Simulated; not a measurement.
## hypothetical GdCd2Si2: which magnetic order is lowest: cost of one run

PBEsol with U = 7.8 eV on Gd f; plane-wave spin-polarised DFT, collinear, default PAW files, self-consistent single point. The cell holds 10 atoms.

The cell is doubled to 10 atoms to hold this order.

File input.yaml:

```yaml
crystal:
  lattice:
    - [-2.06521963, 2.06521963, 5.91883261]
    - [2.06521963, -2.06521963, 5.91883261]
    - [4.13043926, 4.13043926, -11.83766522]
  atoms:
    - { symbol: Gd, position: [0.0, 0.0, 0.0], spin: 7.0 }
    - { symbol: Gd, position: [0.0, 0.0, 0.5], spin: -7.0 }
    - { symbol: Cd, position: [0.25, 0.75, 0.25] }
    - { symbol: Cd, position: [0.25, 0.75, 0.75] }
    - { symbol: Cd, position: [0.75, 0.25, 0.25] }
    - { symbol: Cd, position: [0.75, 0.25, 0.75] }
    - { symbol: Si, position: [0.59796698, 0.59796698, 0.0] }
    - { symbol: Si, position: [0.59796698, 0.59796698, 0.5] }
    - { symbol: Si, position: [0.40203302, 0.40203302, 0.0] }
    - { symbol: Si, position: [0.40203302, 0.40203302, 0.5] }
magnetization:
  spin_polarized: true
kpoints:
  mp_grid: { grid: [12, 12, 6] }
hamiltonian:
  xc: pbesol
  hubbard: { sites: [{ species: Gd, l: f, u_eff: 7.8 }] }
scf:
  occupations: { method: fermi_dirac, width: 0.15 }
  lower_state_search: "off"
checkpoint:
  write: ground.run
  compress: false
  write_wavefunctions: false
  write_every: 100000
```

Started as:

```
> dft run input.yaml --threads 2 --pin off --max-ram 5120MiB --backend cpu --events-out ev --progress --plain --runs-dir out
```

The cutoff in use is 420 eV. For reference, a run of the same kind (5 atoms, 163 k-points, 44 bands, 1,951 plane waves and two spins; 16 SCF cycles) took 74 s and 1.3 GiB on the same hardware.

Q: Estimate wall time and peak memory on 2 threads of Arm Neoverse V2, shared host.

A cutoff of 420 eV is a sphere of radius 10.5 Å⁻¹, so a cell of 202 Å³ holds about V·G³/6π² = 3,947 plane waves. Symmetry cuts the 12×12×6 mesh from 864 to 154 points. The run has 154 k-points, 88 bands, 3,925 plane waves and two spins. Taking the work of a cycle as k-points × spins × bands × plane waves, that is 3.8 times the reference, or 4.7 min at the reference's 16 cycles. The run needed 18 SCF cycles, which makes it about 5.3 min. One copy of the wavefunctions takes 1.6 GiB at 16 bytes a coefficient, against 0.42 GiB in the reference; grids, projectors and work arrays come on top. Measured: about 3 min, with a peak of 3.7 GiB. The run was quicker than this simple count says.

[Logs and program files are shortened in this print: banners, set-up blocks, solver, clock and traceback lines can be left out without a mark of their own.]

[Logs are printed without paths, hosts, clocks, repeated set-up lines and the standing remarks that a program may print on its own settings, such as how far it seeks lower states.]

[Hosts, paths, dates, database ids (printed as entryN), source tags and the programs' standing remarks are cut or masked in the printed files.]

[Where a cell is said to come from a database of computed structures, the database is the Materials Project.]
